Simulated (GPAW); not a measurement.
An input for GPAW 26.7.0 (HgS (Cinnabar)):

```python
import json
import numpy as np
from gpaw.mpi import world
from ase import Atoms
from gpaw import GPAW, PW, FermiDirac

atoms = Atoms(['Hg', 'Hg', 'Hg', 'S', 'S', 'S'],
    cell=[[4.1450000000, 0.0000000000, 0.0000000000],
      [-2.0725000000, 3.5896752987, 0.0000000000],
      [0.0000000000, 0.0000000000, 9.4960000000]],
    scaled_positions=[[0.7198000000, 0.0000000000, 0.6666666667],
      [0.0000000000, 0.7198000000, 0.3333333333],
      [0.2802000000, 0.2802000000, 0.0000000000],
      [0.4889000000, 0.0000000000, 0.1666666667],
      [0.0000000000, 0.4889000000, 0.8333333333],
      [0.5111000000, 0.5111000000, 0.5000000000]],
    pbc=(True, True, True))
calc = GPAW(mode=PW(450),
    xc='PBE',
    kpts={'size': (6, 6, 4), 'gamma': True},
    occupations=FermiDirac(0.001),
    nbands=-9,
    convergence={'density': 1e-6, 'bands': -3},
    maxiter=100,
    txt='gs.txt')
atoms.calc = calc
res = {'energy': atoms.get_potential_energy()}
kpts = calc.get_ibz_k_points()
res['kpts'] = kpts
res['eigenvalues'] = [calc.get_eigenvalues(kpt=k) for k in range(len(kpts))]
res['n_electrons'] = calc.get_number_of_electrons()
calc.write('gs.gpw')

if world.rank == 0:
    with open('result.json', 'w') as f:
        json.dump(res, f, default=lambda x: x.tolist())
```

```sh
mpirun -n 4 gpaw python run.py
```

How long will it take on 4 MPI ranks of Intel Xeon Platinum 8488C (Sapphire Rapids), shared host, and how much memory?

It took 52 s; on shared hardware allow 26 s to 1.7 min. Peak host memory was 0.9 GiB.

[Paths, hosts, dates, memory and timing lines, banners, echoed tables and standing remarks are left out of the program output.]

[Logs are printed without paths, hosts, clocks, repeated set-up lines and the standing remarks that a program may print on its own settings, such as how far it seeks lower states.]

[Runs of the session that timed out or met a known fault of the program may be left out.]

[Hosts, paths, dates, database ids (printed as entryN), source tags and the programs' standing remarks are cut or masked in the printed files.]
